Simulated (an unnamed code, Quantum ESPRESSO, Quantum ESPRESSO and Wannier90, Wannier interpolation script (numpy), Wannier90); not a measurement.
**MgAu: spin Hall conductivity from Wannier functions**

How well does MgAu turn a charge current into a spin current?

Method: PBE, plane waves, spinors with spin–orbit coupling; Wannier interpolation, in Quantum ESPRESSO and Wannier90.

The database entry behind the starting cell differs from later determinations by our own check (0.1 to 0.3 % short, probably kX units), so it need not match the best structure at ambient conditions.

### Step 1. Starting point

It takes space group Pm-3m (No. 221, cubic). The conventional cell has a = 3.259 Å, b = 3.259 Å, c = 3.259 Å, α = 90.00°, β = 90.00°, γ = 90.00°. Mg has 8 Au at 2.82 Å nearest. Au has 8 Mg at 2.82 Å nearest. Farther neighbours are not listed.

As a file:

```cif
data_structure
_symmetry_space_group_name_H-M 'P 1'
_symmetry_Int_Tables_number 1
_cell_length_a 3.2590
_cell_length_b 3.2590
_cell_length_c 3.2590
_cell_angle_alpha 90.000
_cell_angle_beta 90.000
_cell_angle_gamma 90.000
_cell_volume 34.61
loop_
_atom_site_label
_atom_site_type_symbol
_atom_site_fract_x
_atom_site_fract_y
_atom_site_fract_z
_atom_site_occupancy
Mg1 Mg 0.50000 0.50000 0.50000 1
Au2 Au 0.00000 0.00000 0.00000 1
```

The cell is taken from the Crystallography Open Database. 

### Step 2. SCF on spinors

A spin Hall current needs spin–orbit coupling here, so the states are spinors from the start. The run fixes the density and the energy scale for the windows of the Wannier step.

The input, scf.in:

```
&control
  calculation = 'scf', prefix = 'w', outdir = './tmp', pseudo_dir = './pseudo'
/
&system
  ibrav = 0, nat = 2, ntyp = 2
  ecutwfc = 71
  occupations = 'smearing', smearing = 'gauss', degauss = 0.009996
  nbnd = 45
  noncolin = .true., lspinorb = .true.
/
&electrons
  conv_thr = 1e-09, mixing_beta = 0.4, mixing_mode = 'plain', electron_maxstep = 100
/
CELL_PARAMETERS angstrom
 3.25900000 0.00000000 0.00000000
 0.00000000 3.25900000 0.00000000
 0.00000000 0.00000000 3.25900000
ATOMIC_SPECIES
 Mg 1.0 Mg.upf
 Au 1.0 Au.upf
ATOMIC_POSITIONS crystal
 Mg 0.50000000 0.50000000 0.50000000
 Au 0.00000000 0.00000000 0.00000000
K_POINTS automatic
 9 9 9 0 0 0
```

Command:

```
> OMP_NUM_THREADS=1 mpirun -n 2 pw.x -nk 2 -in scf.in > scf.out
```

What it wrote:

```text
[excerpt: banner, timings and solver notes left out]
Program PWSCF v.7.5 starts
     bravais-lattice index     =            0
     lattice parameter (alat)  =       6.1586  a.u.
     unit-cell volume          =     233.5875 (a.u.)^3
     number of atoms/cell      =            2
     number of atomic types    =            2
     number of electrons       =        29.00
     number of Kohn-Sham states=           45
     kinetic-energy cutoff     =      71.0000  Ry
     charge density cutoff     =     284.0000  Ry
     scf convergence threshold =      1.0E-09
     mixing beta               =       0.4000
     number of iterations used =            8  plain     mixing
     Exchange-correlation= PBE
                           (   1   4   3   4   0   0   0)
     Non magnetic calculation with spin-orbit
     celldm(1)=   6.158617  celldm(2)=   0.000000  celldm(3)=   0.000000
     celldm(4)=   0.000000  celldm(5)=   0.000000  celldm(6)=   0.000000
     crystal axes: (cart. coord. in units of alat)
               a(1) = (   1.000000   0.000000   0.000000 )
               a(2) = (   0.000000   1.000000   0.000000 )
               a(3) = (   0.000000   0.000000   1.000000 )
     reciprocal axes: (cart. coord. in units 2 pi/alat)
               b(1) = (  1.000000  0.000000  0.000000 )
               b(2) = (  0.000000  1.000000  0.000000 )
               b(3) = (  0.000000  0.000000  1.000000 )
     PseudoPot. # 1 for Mg read from file:
     ./pseudo/Mg.upf
     Pseudo is Norm-conserving, Zval = 10.0
     Generated using ONCVPSP code by D. R. Hamann
     PseudoPot. # 2 for Au read from file:
     ./pseudo/Au.upf
     Pseudo is Norm-conserving + core correction, Zval = 19.0
     Generated using ONCVPSP code by D. R. Hamann
     atomic species   valence    mass     pseudopotential
     Mg               10.00     1.00000     Mg( 1.00)
     Au               19.00     1.00000     Au( 1.00)
     48 Sym. Ops., with inversion, found
   Cartesian axes
     site n.     atom                  positions (alat units)
         1        Mg     tau(   1) = (   0.5000000   0.5000000   0.5000000  )
         2        Au     tau(   2) = (   0.0000000   0.0000000   0.0000000  )
     number of k points=    35  Gaussian smearing, width (Ry)=  0.0100
                       cart. coord. in units 2pi/alat
        k(    1) = (   0.0000000   0.0000000   0.0000000), wk =   0.0013717
        k(    2) = (   0.0000000   0.0000000   0.1111111), wk =   0.0082305
[... cut ...]
    26.3761  26.3761  32.8653  32.8912  32.8991
          k = 0.3333 0.3333 0.4444 (  2365 PWs)   bands (ev):
   -91.6137 -91.6137 -61.4415 -61.4415 -55.2854 -55.2854 -38.7658 -38.7658
   -38.7600 -38.7600 -28.4056 -28.4056 -28.1188 -28.1188 -28.1167 -28.1167
     8.1202   8.1202   8.2983   8.2983   9.2001   9.2001  10.3389  10.3389
    10.7140  10.7140  12.5046  12.5046  14.9230  14.9230  17.7756  17.7756
    18.7627  18.7627  20.3114  20.3114  20.9176  20.9176  23.1864  23.1864
    24.7101  24.7101  33.7552  33.7552  34.5901
          k = 0.3333 0.4444 0.4444 (  2359 PWs)   bands (ev):
   -91.6136 -91.6136 -61.4413 -61.4413 -55.2860 -55.2860 -38.7679 -38.7679
   -38.7621 -38.7621 -28.4064 -28.4064 -28.1195 -28.1195 -28.1175 -28.1175
     8.0487   8.0487   8.2368   8.2368   9.0887   9.0887  10.5355  10.5355
    11.0911  11.0911  13.5538  13.5538  15.3859  15.3859  16.2871  16.2871
    19.1166  19.1166  19.7285  19.7285  21.3977  21.3977  21.8956  21.8956
    23.0124  23.0124  35.1284  35.1284  35.9768
          k = 0.4444 0.4444 0.4444 (  2347 PWs)   bands (ev):
   -91.6135 -91.6135 -61.4412 -61.4412 -55.2866 -55.2866 -38.7672 -38.7672
   -38.7671 -38.7671 -28.4070 -28.4070 -28.1193 -28.1193 -28.1189 -28.1189
     8.0644   8.0644   8.0870   8.0870   8.9545   8.9545  11.0753  11.0753
    11.1317  11.1317  14.5495  14.5495  16.0190  16.0190  16.8367  16.8367
    18.0734  18.0734  19.2816  19.2816  20.6024  20.6024  20.7473  20.7473
    21.5518  21.5518  37.5433  37.5437  37.5438
     the Fermi energy is    14.4078 ev
!    total energy              =    -414.28006137 Ry
     estimated scf accuracy    <          4.6E-10 Ry
     smearing contrib. (-TS)   =      -0.00033066 Ry
     internal energy E=F+TS    =    -414.27973071 Ry
     The total energy is F=E-TS. E is the sum of the following terms:
     one-electron contribution =    -184.43955691 Ry
     hartree contribution      =      98.63161044 Ry
     xc contribution           =     -66.60622395 Ry
     ewald contribution        =    -261.86556030 Ry
     convergence has been achieved in   9 iterations
     XML data file, charge density, pseudopotentials, collected wavefunctions
     Called by init_run:
     Called by electrons:
     Called by c_bands:
     Called by *egterg:
     Called by h_psi:
                                        0.00s GPU  (     665 calls)
     General routines
     Parallel routines
=------------------------------------------------------------------------------=
   JOB DONE.
=------------------------------------------------------------------------------=
=------------------------------------------------------------------------------=
   JOB DONE.
=------------------------------------------------------------------------------=
```

It took 48 s on 2 MPI ranks of Arm Neoverse V2, shared host.

This step gave:

| Item | Value |
| --- | --- |
| Fermi energy | 14.41 eV |

The run, held to time reversal, converged; its Fermi energy lies at 14.41 eV on this program's zero.

### Step 3. Reference path

A path that lies mostly off the mesh serves as the test of the interpolation.

The input, bands.in:

```
&control
  calculation = 'bands', prefix = 'w', outdir = './tmp', pseudo_dir = './pseudo', verbosity = 'low'
/
&system
  ibrav = 0, nat = 2, ntyp = 2
  ecutwfc = 71
  occupations = 'smearing', smearing = 'gauss', degauss = 0.009996
  nbnd = 45
  noncolin = .true., lspinorb = .true.
/
&electrons
  conv_thr = 1e-09, mixing_beta = 0.4, mixing_mode = 'plain', electron_maxstep = 100, diago_full_acc = .true.
/
CELL_PARAMETERS angstrom
 3.25900000 0.00000000 0.00000000
 0.00000000 3.25900000 0.00000000
 0.00000000 0.00000000 3.25900000
ATOMIC_SPECIES
 Mg 1.0 Mg.upf
 Au 1.0 Au.upf
ATOMIC_POSITIONS crystal
 Mg 0.50000000 0.50000000 0.50000000
 Au 0.00000000 0.00000000 0.00000000
K_POINTS crystal_b
6
 0.00000000 0.00000000 0.00000000 10
 0.00000000 0.50000000 0.00000000 10
 0.50000000 0.50000000 0.00000000 10
 0.00000000 0.00000000 0.00000000 10
 0.50000000 0.50000000 0.50000000 10
 0.00000000 0.50000000 0.00000000 10
```

Command:

```
> OMP_NUM_THREADS=1 mpirun -n 2 pw.x -nk 2 -in bands.in > bands.out
```

What it wrote:

```text
[excerpt: banner, timings and solver notes left out]
[banner, memory and clock lines left out]
     bravais-lattice index     =            0
     lattice parameter (alat)  =       6.1586  a.u.
     unit-cell volume          =     233.5875 (a.u.)^3
     number of atoms/cell      =            2
     number of atomic types    =            2
     number of electrons       =        29.00
     number of Kohn-Sham states=           45
     kinetic-energy cutoff     =      71.0000  Ry
     charge density cutoff     =     284.0000  Ry
     Exchange-correlation= PBE
[...]
k = 0.0000 0.5000 0.0000 (  2360 PWs)   bands (ev):
   -91.6144 -91.6144 -61.4427 -61.4427 -55.2812 -55.2812 -38.7611 -38.7611
   -38.7347 -38.7347 -28.4003 -28.4003 -28.1170 -28.1170 -28.1068 -28.1068
     7.4307   7.4307   8.4282   8.4282   9.2121   9.2121   9.9767   9.9767
    10.0604  10.0604  10.7321  10.7321  11.9962  11.9962  21.9151  21.9151
    22.3273  22.3273  23.3993  23.3993  26.0604  26.0604  26.2648  26.2648
    26.2899  26.2899  26.3277  26.3277  30.2348
     XML data file, pseudopotentials, collected wavefunctions
                                        0.00s GPU  (     915 calls)
                                        0.00s GPU  (     915 calls)
```

The job ended after 45 s (2 MPI ranks; 89 s of CPU time).

### Step 4. Non-self-consistent run

This interface needs every point of a uniform mesh, without symmetry, and many empty states for the outer window.

The input, nscf.in:

```
&control
  calculation = 'nscf', prefix = 'w', outdir = './tmp', pseudo_dir = './pseudo', verbosity = 'low'
/
&system
  ibrav = 0, nat = 2, ntyp = 2
  ecutwfc = 71
  occupations = 'smearing', smearing = 'gauss', degauss = 0.009996
  nbnd = 70
  noncolin = .true., lspinorb = .true.
  nosym = .true., noinv = .true.
/
&electrons
  conv_thr = 1e-09, mixing_beta = 0.4, mixing_mode = 'plain', electron_maxstep = 100, diago_full_acc = .true.
/
CELL_PARAMETERS angstrom
 3.25900000 0.00000000 0.00000000
 0.00000000 3.25900000 0.00000000
 0.00000000 0.00000000 3.25900000
ATOMIC_SPECIES
 Mg 1.0 Mg.upf
 Au 1.0 Au.upf
ATOMIC_POSITIONS crystal
 Mg 0.50000000 0.50000000 0.50000000
 Au 0.00000000 0.00000000 0.00000000
K_POINTS crystal
64
 0.0000000000 0.0000000000 0.0000000000 0.01562500
 0.0000000000 0.0000000000 0.2500000000 0.01562500
 0.0000000000 0.0000000000 0.5000000000 0.01562500
 ... (the rest of the uniform mesh)
```

Command:

```
> OMP_NUM_THREADS=1 mpirun -n 2 pw.x -nk 2 -in nscf.in > nscf.out
```

What it wrote:

```text
[excerpt: banner, timings and solver notes left out]
[banner, memory and clock lines left out]
     bravais-lattice index     =            0
     lattice parameter (alat)  =       6.1586  a.u.
     unit-cell volume          =     233.5875 (a.u.)^3
     number of atoms/cell      =            2
     number of atomic types    =            2
     number of electrons       =        29.00
     number of Kohn-Sham states=           70
     kinetic-energy cutoff     =      71.0000  Ry
     charge density cutoff     =     284.0000  Ry
[...]
17.9326  17.9326  23.8800  23.8800  24.3673  24.3673  24.6612  24.6612
    29.8816  29.8816  29.9746  29.9746  30.4893  30.4893  33.3313  33.3313
    34.3681  34.3681  35.8105  35.8105  35.8885  35.8885  38.5614  38.5614
    39.4288  39.4288  41.4894  41.4894  42.3619  42.3619  44.3131  44.3131
    44.3999  44.3999  47.5126  47.5126  47.9147  47.9147
     the Fermi energy is    14.1613 ev
     (compare with:    14.4078 eV, computed in scf)
     XML data file, pseudopotentials, collected wavefunctions
                                        0.00s GPU  (    1088 calls)
                                        0.00s GPU  (    1088 calls)
```

It took 1.7 min on 2 MPI ranks.

### Step 5. Overlaps, projections and spin matrices

Overlaps between neighbouring points give spreads and the position operator; the spin matrices serve the spin current.

The input, pw2wan.in:

```
&inputpp
  outdir = './tmp', prefix = 'w', seedname = 'w'
  write_mmn = .true., write_amn = .true., write_spn = .true., spn_formatted = .true.
/
```

Command:

```
> OMP_NUM_THREADS=1 mpirun -n 2 pw2wannier90.x -in pw2wan.in > pw2wannier90.out
```

What it wrote:

```text
[excerpt: banner, timings and solver notes left out]
[banner, memory and clock lines left out]
     Reading nscf_save data
     ./tmp/w.save/
     IMPORTANT: XC functional enforced from input :
     Exchange-correlation= PBE
                           (   1   4   3   4   0   0   0)
     Any further DFT definition will be discarded
     Please, verify this is what you really want
     Reading collected, re-writing distributed wavefunctions
      Spin CASE ( non-collinear )
  Wannier mode is: standalone
  -----------------
  *** Reading nnkp
  -----------------
[...]
0.500000    0.500000    0.500000  1  1  1    1.000000
[... cut ...]
  *** Compute  A projections
  Number of local k points =       64
  AMN calculated
  ---------------
  *** Compute  M
  ---------------
  Number of local k points =       64
  MMN calculated
  ------------------
  *** Compute  Spin
  ------------------
  Number of local k points =       64
  SPIN calculated
  *** Orbital terms are not computed
  *** SHC terms are not computed
  ----------------
  *** Write bands
  ----------------
  *** Plot info is not printed
  *** Parity info is not printed
  ------------
  *** Stop pp
  ------------
     Internal routines:
     Internal routines:
```

Elapsed: 25 s, on 2 MPI ranks.

### Step 6. Wannier90

The subspace is chosen for smoothness across the zone with the frozen states kept; with no localisation steps the functions are the projections of the trial orbitals on that subspace.

The input, w.win:

```
num_wann = 26
num_bands = 54
exclude_bands = 1-16
dis_win_max = 43.99
dis_froz_max = 17.41
dis_num_iter = 40
dis_conv_tol = 1e-7
dis_mix_ratio = 0.8
num_iter = 0
conv_tol = 1e-6
conv_window = 4
num_print_cycles = 50
guiding_centres = true
spinors = true
spn_formatted = true
write_u_matrices = true
begin projections
f=0.500000,0.500000,0.500000:s;p
f=0.000000,0.000000,0.000000:s;p;d
end projections
begin unit_cell_cart
ang
 3.25900000 0.00000000 0.00000000
 0.00000000 3.25900000 0.00000000
 0.00000000 0.00000000 3.25900000
end unit_cell_cart
begin atoms_frac
Mg 0.50000000 0.50000000 0.50000000
Au 0.00000000 0.00000000 0.00000000
end atoms_frac
mp_grid = 4 4 4
begin kpoints
 0.0000000000 0.0000000000 0.0000000000
 0.0000000000 0.0000000000 0.2500000000
 0.0000000000 0.0000000000 0.5000000000
 ... (the rest of the uniform mesh)
end kpoints
```

Command:

```
> OMP_NUM_THREADS=1 mpirun -n 2 wannier90.x w > wannier90.out
```

What it wrote:

```text
[excerpt: banners, tables of k-points and intermediate centres left out]
                                    SYSTEM
                                    ------
                              Lattice Vectors (Ang)
                    a_1     3.259000   0.000000   0.000000
                    a_2     0.000000   3.259000   0.000000
                    a_3     0.000000   0.000000   3.259000
                   Unit Cell Volume:      34.61410  (Ang^3)
                        Reciprocal-Space Vectors (Ang^-1)
                    b_1     1.927949   0.000000   0.000000
                    b_2     0.000000   1.927949   0.000000
                    b_3     0.000000   0.000000   1.927949
 *----------------------------------------------------------------------------*
 |   Site       Fractional Coordinate          Cartesian Coordinate (Ang)     |
 +----------------------------------------------------------------------------+
 | mg   1   0.50000   0.50000   0.50000   |    1.62950   1.62950   1.62950    |
 | au   1   0.00000   0.00000   0.00000   |    0.00000   0.00000   0.00000    |
 *----------------------------------------------------------------------------*
                                ------------
                                K-POINT GRID
[... cut ...]
  WF centre and spread    8  (  1.629500,  1.629500,  1.629500 )     2.00122220
  WF centre and spread    9  (  0.000000, -0.000000,  0.000000 )     1.95504206
  WF centre and spread   10  ( -0.000000,  0.000000,  0.000000 )     1.95504206
  WF centre and spread   11  (  0.000000, -0.000000, -0.000000 )     2.16951850
  WF centre and spread   12  (  0.000000,  0.000000, -0.000000 )     2.16951850
  WF centre and spread   13  ( -0.000000,  0.000000, -0.000000 )     2.16952991
  WF centre and spread   14  ( -0.000000,  0.000000, -0.000000 )     2.16952991
  WF centre and spread   15  ( -0.000000,  0.000000, -0.000000 )     2.16952991
  WF centre and spread   16  (  0.000000, -0.000000,  0.000000 )     2.16952991
  WF centre and spread   17  (  0.000000, -0.000000,  0.000000 )     0.81191352
  WF centre and spread   18  (  0.000000, -0.000000, -0.000000 )     0.81191352
  WF centre and spread   19  ( -0.000000, -0.000000, -0.000000 )     0.80549041
  WF centre and spread   20  (  0.000000,  0.000000,  0.000000 )     0.80549041
  WF centre and spread   21  ( -0.000000, -0.000000, -0.000000 )     0.80549041
  WF centre and spread   22  (  0.000000,  0.000000, -0.000000 )     0.80549041
  WF centre and spread   23  (  0.000000, -0.000000,  0.000000 )     0.81191356
  WF centre and spread   24  (  0.000000,  0.000000,  0.000000 )     0.81191356
  WF centre and spread   25  ( -0.000000, -0.000000, -0.000000 )     0.80549080
  WF centre and spread   26  (  0.000000, -0.000000,  0.000000 )     0.80549080
  Sum of centres and spreads ( 13.036000, 13.036000, 13.036000 )    40.83538741
         Spreads (Ang^2)       Omega I      =    24.370479851
        ================       Omega D      =     0.001022438
                               Omega OD     =    16.463885120
    Final Spread (Ang^2)       Omega Total  =    40.835387408
 Writing checkpoint file w.chk... done
 *---------------------------------------------------------------------------*
 |                               PLOTTING                                    |
 *---------------------------------------------------------------------------*
 *===========================================================================*
 *===========================================================================*
 All done: wannier90 exiting
```

Wannier90's subspace iteration was stopped at its cap, which is common practice; the check of the interpolation is the first test of the model.

Numbers from this step:

| Property | Result |
| --- | --- |
| gauge-invariant spread | 24.37 Å² |
| diagonal spread | 0.001022 Å² |
| off-diagonal spread | 16.46 Å² |
| total spread | 40.84 Å² |

[end of part 1 of 2]

[Logs and program files are shortened in this print: banners, set-up blocks, solver, clock and traceback lines can be left out without a mark of their own.]

[Logs are printed without paths, hosts, clocks, repeated set-up lines and the standing remarks that a program may print on its own settings, such as how far it seeks lower states.]

[Hosts, paths, dates, database ids (printed as entryN), source tags and the programs' standing remarks are cut or masked in the printed files.]

[Where a cell is said to come from a database of computed structures, the database is the Materials Project.]

[Lattice constants of own cells that a recipe calls measured were typed without a cited source.]
